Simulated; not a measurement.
# Charge state 0 of P_Ga in GaN (F-43m), part 2 of 2

How does the lattice of GaN (F-43m) respond to P_Ga at charge 0, and which states lie at the filling edge? The model is a cell of 54 host atoms with 1 Ga taken out and 1 P put in.

Plane-wave PAW DFT, r2SCAN; relaxation and single points of a defect supercell.

So far: Set-up; Relaxing the atoms, r2SCAN.

## Step 3: Single point on the relaxed structure

Level of this step: plane-wave PAW DFT, r2SCAN; single point of a neutral defect supercell on the structure relaxed with r2SCAN; PAW set soft_1.

This run also reports how far each state near the gap is spread, and the spin density at the nuclei.

Input file q0_M2.point/input.yaml:

```yaml
crystal:
  checkpoint: "../q0_M2.relax.run"
  host: checkpoint
basis:
  ecutwfc: 500
  xc_grid: 2
hamiltonian:
  xc: r2scan
  pseudopotentials: { kind: paw, paw: { folder: soft_1 } }
kpoints:
  mp_grid: { grid: [2, 2, 2], shift: [0.5, 0.5, 0.5] }
magnetization:
  spin_polarized: true
  initial_magnetization: 2
  spin_locking: { lock_magnetization: hard }
scf:
  occupations: { method: fixed }
  max_iter: 100
output:
  forces: true
  eigenvalues: true
  charged_corrections:
    epsilon: 6.0
    static_epsilon: 10.56
    defect_position: [0.333333, 0.666667, 0.666667]
  eigenstates: { localisation: true }
  populations: true
  efg: {}
  band_densities: [{ bands: [v1, v1] }, { bands: [c1, c1] }]
  write_density: true
  write_potential: true
  volumetric_format: npy
  elf: true
checkpoint:
  read: "../q0_M2.relax.run"
  write: "../q0_M2.point.run"
  compress: false
  write_wavefunctions: false
  write_every: 100000
```

The run is started by

```sh
> dft run input.yaml --threads 4 --pin off --max-ram 15073MiB --backend cpu --events-out ev --progress --plain --runs-dir out
```

Numbers of over 12 decimals in the logs are rounded to 6 here.

The program printed:

```text
[...]
crystal.checkpoint: the structure is that of <dir>, a `relax` run, at its step 10: its result, under r2scan at a charge of 0 e; 54 atoms read, 0 with a starting moment; crystal.structure_sha256 for this input is
[...]
Crystal: 54 atoms, lattice volume = 614.353 Å³
Basis set: ecut = 500 eV, 15593 PW (Γ), exchange–correlation on 144×144×144 points (8 copies of the dense FFT grid, shifted against one another)
Bands: 294, of which v1, the nominal top of the filled ones, is band 239 counted from 1 (238 counted from 0)
Symmetry: 1 space group operations
[...]
k-points: 4 of 8 (time reversal used)
[...]
Stability of the state it starts from, as read at its close in the collinear treatment: not read, because the mixer in use, unlike msr1, does not test its closes by its own steps (another_mixer); its run was given moments
Starting moments: Σ|m| = 2 μB on 54 of 54 sites; this step starts from the density that it was given
[...]
SCF iter   1: F=—  HF=-109726.218807 eV  |F-HF|=—  |Δ(HF+E_count)|=         —  Δρ=1.11e-6 (↑1.11e-6 ↓1.10e-6)  dr2=3.99e-8  dr2_τ=1.46e-10  dr2_m=1.56e-11  M=2.000 μB ∫|m|=2.140 μB  β_m=1.20  ethr=2.64e-11  ⟨swp⟩=3.8  Hψ=5805  notcnv=0
[...]
SCF iter   2: F=-109726.218807 eV  HF=-109726.218807 eV  |F-HF|=9.92e-9  |Δ(HF+E_count)|=   1.07e-8  Δρ=8.56e-7 (↑8.56e-7 ↓8.56e-7)  dr2=2.51e-8  dr2_τ=8.90e-11  dr2_m=2.06e-12  M=2.000 μB ∫|m|=2.140 μB  ethr=8.36e-12  ⟨swp⟩=6.5  Hψ=10943  notcnv=0
SCF 1 converged in 2 iterations: F = -109726.218807 eV  dr2 = 2.51e-8
[...]
this state was not tested for a lower state beside it, because the mixer in use, unlike msr1, does not test its closes by its own steps (another_mixer; see scf.mixing.algorithm and scf.lower_state_search)
SCF converged after 2 iterations
Magnetization: 2.0000 μB (240.0000 up, 238.0000 down)
Absolute magnetization: 2.1443 μB (∫|ρ↑−ρ↓|, with the PAW one-centre terms)
[...]
Per-site moments (μB) at R_I (Å): [(0.000447018, 0.801163), (0.00160089, 0.801917), (0.000432608, 0.801201), [... 51 left out ...]
Free energy (F): -109726.218807 eV
[...]
Internal energy: -109726.218807 eV  (E = F + TS)
E sigma→0 (E₀):  -109726.218807 eV
Fermi energy:    12.093232 (↑ 12.108284, ↓ 9.517720) eV
[...]
--- Forces (eV/Å), atoms counted from 1 ---
  atom   1  Ga    -0.00043429     0.00081122    -0.00037569
  atom   2  N      0.00022129     0.00011300     0.00023204
  [... 10 atoms left out ...]
  atom  13  Ga    -0.00117336     0.00072148     0.00087143
  [... 3 atoms left out ...]
  atom  17  Ga     0.00082342     0.00099271     0.00053088
  atom  18  N     -0.00463473    -0.00054424    -0.00133024
  [... 6 atoms left out ...]
  atom  25  Ga     0.00334315     0.00016325    -0.00063700
  [... 3 atoms left out ...]
  atom  29  Ga    -0.00105841    -0.00171196    -0.00224865
  atom  30  N     -0.00139520    -0.00014280    -0.00076411
  [... 3 atoms left out ...]
  atom  34  N     -0.00125203    -0.00138085     0.00004695
  atom  35  P      0.00236729    -0.00067098    -0.00503200
  atom  36  N     -0.00194771     0.00286934     0.00244762
  [... 10 atoms left out ...]
  atom  47  Ga    -0.00069395     0.00121120     0.00225011
  [... 7 atoms left out ...]
  max |Σ_I F_I| component: 6.40e-3 eV/Å
--- PAW observables at the nuclei: V_zz in 10²¹ V/m², potentials from the cell's mean, atoms counted from 1 ---
  [... 24 lines on atoms farther from the defect left out ...]
  atom  13  Ga V_zz =    +3.468016   η = 0.4966   by run symmetry: allowed
            electrostatic potential = -4134.956683 V   contact ρ = 191345.589239 e/Å³   contact ρ_s (e/Å³): all electrons +0.614186, valence +0.600351
  [... 6 lines on atoms farther from the defect left out ...]
  atom  17  Ga V_zz =    +3.470958   η = 0.4721   by run symmetry: allowed
[...]
atom  18  N  V_zz =    +3.280952   η = 0.3095   by run symmetry: allowed
[...]
atom  25  Ga V_zz =    -4.369650   η = 0.1588   by run symmetry: allowed
[...]
atom  29  Ga V_zz =    -4.316126   η = 0.1704   by run symmetry: allowed
[...]
atom  30  N  V_zz =    -1.436860   η = 0.0305   by run symmetry: allowed
[...]
atom  34  N  V_zz =    +3.279328   η = 0.3096   by run symmetry: allowed
[...]
atom  35  P  V_zz =   -12.290731   η = 0.0009   by run symmetry: allowed
[...]
atom  36  N  V_zz =    +3.291893   η = 0.3014   by run symmetry: allowed
[...]
atom  47  Ga V_zz =    -4.370563   η = 0.1579   by run symmetry: allowed
[...]
--- Band table (eV; the first three rows and the last of 8) ---
[...]
[... further k-points left out ...]
--- Löwdin populations: 54 sites ---
  site symbol       q [e]    m [muB]
     0     Ga     12.1646     0.0021
     1      N      5.8065     0.0019
  [... 10 atoms left out ...]
    12     Ga     12.1703     0.0179
  [... 3 atoms left out ...]
    16     Ga     12.1702     0.0180
    17      N      5.7668     0.1624
  [... 6 atoms left out ...]
    24     Ga     12.1762     0.0012
  [... 3 atoms left out ...]
    28     Ga     12.1762     0.0010
    29      N      5.8068     0.2400
  [... 3 atoms left out ...]
    33      N      5.7668     0.1623
    34      P      3.9450     0.7808
    35      N      5.7679     0.1707
  [... 10 atoms left out ...]
    46     Ga     12.1763     0.0012
  [... 7 atoms left out ...]
  spilling = 0.002002 (of n_electrons = 478.000000)
--- Band densities, each state counted as filled ---
  window                                       electrons  max residual (eV)  cut levels
  bands: [v1, v1]                    1.000000 + 1.000000             2.9e-5           0
  bands: [c1, c1]                    1.000000 + 1.000000             3.6e-5           0
```

It took 2.1 min on 4 threads of Arm Neoverse V1, shared host; peak memory 4.7 GiB; 7.9 min of CPU time.

States next to the filling edge at the first k-point, on the run's own zero (eigenstates.tsv). The participation number counts the atoms that a state is spread over, of 54; bands count from 0.

```tsv
spin	band	energy (eV)	occupation	participation	largest share on	share
down	232	8.642	1.00	28.9	N30	0.06
down	233	8.736	1.00	28.0	N24	0.09
down	234	8.839	1.00	29.0	N30	0.09
down	235	9.021	1.00	23.9	N30	0.11
down	236	9.287	1.00	31.3	N30	0.06
down	237	9.518	1.00	11.2	N30	0.25
down	238	12.078	0.00	46.2	P35	0.05
down	239	13.113	0.00	7.7	P35	0.32
down	240	13.346	0.00	17.9	P35	0.17
down	241	13.917	0.00	39.1	P35	0.07
down	242	13.974	0.00	46.9	P35	0.05
up	234	8.801	1.00	30.8	N30	0.07
up	235	8.873	1.00	27.4	N30	0.11
up	236	9.254	1.00	31.4	N44	0.05
up	237	9.316	1.00	27.7	N30	0.10
up	238	11.314	1.00	9.4	P35	0.26
up	239	11.554	1.00	7.0	P35	0.29
up	240	12.685	0.00	38.8	P35	0.08
up	241	13.745	0.00	27.5	P35	0.12
up	242	13.853	0.00	36.2	P35	0.09
up	243	13.996	0.00	51.0	N32	0.03
up	244	14.218	0.00	46.7	Ga15	0.04
```

Under r2SCAN at the first k-point of a 2×2×2 shifted mesh, the highest filled state is spin up, spread over 7 of 54 atoms, and the lowest empty one, 0.52 eV above it, is spin down, spread over 46 of 54 atoms.

Valence electrons by atom (Löwdin), nearest atoms first, with the excess over far atoms of the same element, which can also hold differences between inequivalent host sites (the log counts sites from 0):

```tsv
atom	distance from the centre (Å)	electrons	excess
P35	0.38	3.945	-
N18	1.91	5.767	-0.040
N34	1.92	5.767	-0.040
N36	1.92	5.768	-0.039
N30	2.08	5.807	0.000
Ga25	3.18	12.176	0.011
Ga29	3.18	12.176	0.011
Ga13	3.18	12.170	0.005
```

The largest moments in the atoms' spheres: P35 0.29, N30 0.20, N36 0.14, N18 0.14, N34 0.14, N24 0.02 μB.

Contact couplings A = (2/3) μ0 ge μB gN μN ρs / (2S h), for each element's most abundant magnetic isotope:

```tsv
atom	isotope	distance from the centre (Å)	contact spin density (e/Å³)	A (MHz)
P35	31P	0.38	16.2	2175.8
N36	14N	1.92	2.30	55.1
N30	14N	2.08	2.23	53.3
N34	14N	1.92	2.21	52.8
N18	14N	1.91	2.21	52.8
Ga33	69Ga	3.18	0.626	49.9
Ga17	69Ga	3.18	0.625	49.8
Ga51	69Ga	3.19	0.614	49.0
Ga13	69Ga	3.18	0.614	49.0
Ga31	69Ga	3.19	0.610	48.6
```

Spin density in the ac plane at fractional y = 0.667, through the centre, with atoms of Ga and P within 0.45 Å of it.

Ten even steps from '_' (0.00 e/Å³) to '@' (0.23 e/Å³), each cell a mean:
```
______________________________________________________
______________________________________________________
______________________________________________________
______________________________________________________
______..______..______....____________________________
______....__..--==..__....____________________________
____________::**%%##::________________________________
____________..**@@@@##::______________________________
______________--##@@@@++..____________________________
______________..::++++==::____________________________
____________________....______________________________
______________________________________________________
______________________....____________________________
________________________..____________________________
______________________________________________________
__________________________..__________________________
______________________________________________________
______________________________________________________
______________________________________________________
______________________________________________________
______________________________________________________
______________________________________________________
______________________________________________________
______________________________________________________
```
Columns run along a (9.5 Å), rows up along c (9.5 Å). Atoms in or near the plane, at fractional coordinates: Ga at (0.00, 0.00), Ga at (0.00, 0.33), Ga at (0.00, 0.67), Ga at (0.33, 0.00), Ga at (0.33, 0.33), P at (0.32, 0.65), Ga at (0.67, 0.00), Ga at (0.67, 0.33), Ga at (0.67, 0.67).

Valence density in the ac plane at fractional y = 0.667, through the centre, with atoms of Ga and P within 0.45 Å of it. It is the smooth field of the valence electrons, not physical close to the nuclei.

Ten steps, logarithmic in the rise over the least value, from '_' (0 e/Å³) to '@' (35 e/Å³), each cell a mean:
```
%%##--..______::**%%##--..______::**@@##--..______::**
--==::..________..--==::..________..--==::..________..
........__________........__________........__________
....::....________....::..__________..::::....________
....::::::..______..::::::....______..::::::::..______
....::::::............::::::....::::....::--::....::::
++::..::::..::::::::::::::::..::==**++::::::::::::==**
@@**::........::....::..........==@@@@**::........==@@
@@##--..______......::....______::**@@##--..______::**
--==::..________..::::....________..--==::..________..
........__________........__________........__________
..::::....________....::....________..::::....________
..::::::::..______..::::::::..______..::::::::..______
....::--::....::::....::::::....::::....::--::....::::
++::::::::::::==**++::..::::..::==**++::::::::..::==**
@@**::........++@@@@**::........==@@@@**::........==@@
@@##--..______::**@@##--..______::**@@##--..______::**
--==::..________..--==::..________..--==::..________..
........__________........__________........__________
....::....________..::::....________..::::....________
..::::::::..______..::::::::..______..::::::::..______
....::--::....::::..::::--::....::::....::--::....::::
++::::::::::::==**++::::::::::::==**++::::::::::::==**
@@**::........++@@@@**::........==@@@@**::........==@@
```
Columns run along a (9.5 Å), rows up along c (9.5 Å). Atoms in or near the plane, at fractional coordinates: Ga at (0.00, 0.00), Ga at (0.00, 0.33), Ga at (0.00, 0.67), Ga at (0.33, 0.00), Ga at (0.33, 0.33), P at (0.32, 0.65), Ga at (0.67, 0.00), Ga at (0.67, 0.33), Ga at (0.67, 0.67).

Electrostatic potential energy in the ac plane at fractional y = 0.667, through the centre, with atoms of Ga and P within 0.45 Å of it. With pseudopotentials it is smooth inside the atoms' cores, unlike the true potential.

Ten even steps from '0' (-5 eV) to '9' (50 eV), each cell a mean:
```
982122216982123216982123215
231123221231123221331123221
111223332111223332111223322
222223333222223223222233223
221122222221122222220022222
121012100121012111121012111
411222100002222137511222147
961222100000222149961222149
982123200000123216982122216
331123321000123221331123221
111223332211223322111223322
222223223222233223222223223
221122222220022222221122222
121012111121012111121012111
511222147511222147511222147
961222149961222149961222149
982122216982122215982122216
331123221331123221331123221
111223322111223332111223322
222233223222233223222223223
221122222220022222220022222
121012111121012111121012111
511222147511222147511222147
961222149961222149961222149
```
Columns run along a (9.5 Å; values clipped at the 3rd and 97th percentile), rows up along c (9.5 Å). Atoms in or near the plane, at fractional coordinates: Ga at (0.00, 0.00), Ga at (0.00, 0.33), Ga at (0.00, 0.67), Ga at (0.33, 0.00), Ga at (0.33, 0.33), P at (0.32, 0.65), Ga at (0.67, 0.00), Ga at (0.67, 0.33), Ga at (0.67, 0.67).

From the caveats of place-levels on the r2SCAN run of this state at a 2×2×2 shifted mesh, each cut to its opening words:

- charge 0 (2 μB): flagged: stability check not made

## Step 4: Results

| Item | Value |
| --- | --- |
| charge | 0 |
| total moment | 2.00 μB, locked in the input |
| energy over the lowest state of this charge, uncorrected | 0.59 eV |
| energy gained in the first finished relaxation of this state as set up | 1.91 eV, from the randomly displaced start |
| largest displacement from the ideal sites | 0.37 Å |
| neighbours of P35 | N 1.82, N 1.82, N 1.82, N 2.46, Ga 2.90, Ga 2.90, Ga 2.90 Å |
| move of P35 off its site | 0.37 Å |
| highest filled state at the first k-point | spin up, spread over 7 of 54 atoms |
| lowest empty state at the first k-point | 0.52 eV above it, spin down, spread over 46 of 54 atoms |

In words: At charge 0 the cell relaxes by 1.91 eV from its start (a figure that depends in part on that start) in its first finished relaxation; after the last one (r2SCAN) atoms stand up to 0.37 Å from the ideal sites; at the first k-point the highest filled state is spread over 7 of 54 atoms and the lowest empty one lies 0.52 eV above it. place-levels (r2SCAN) holds charge 0 at 0 μB (lowest) and 2 μB (0.59 eV over the lowest), and puts (+1/0) at 2.17 eV (with band filling) (no change of the lowest state) and (0/−1) at 4.23 eV (with band filling) above the valence top, with a gap of 2.17 eV. Another run of this charge, with another spin or start, lies 0.59 eV lower under r2SCAN at a 2×2×2 shifted mesh, so this is not the ground state. The energy fell by 1.909 eV from the randomly displaced start; against the sites as typed, P35 ends farthest off, by 0.37 Å, once the mean shift is taken out. Limits: r2SCAN makes the gap too small and tends to spread out bound carriers.

[Logs are printed without paths, hosts, clocks, repeated set-up lines and the standing remarks that a program may print on its own settings, such as how far it seeks lower states.]

[Hosts, paths, dates, database ids (printed as entryN), source tags and the programs' standing remarks are cut or masked in the printed files.]

[A defect's name tells the site on which it was built; relaxed atoms can leave that site.]

[For some hosts the program warned that the k-mesh of the response run may be too coarse for force constants and the static dielectric constant; such warnings are not shown here.]
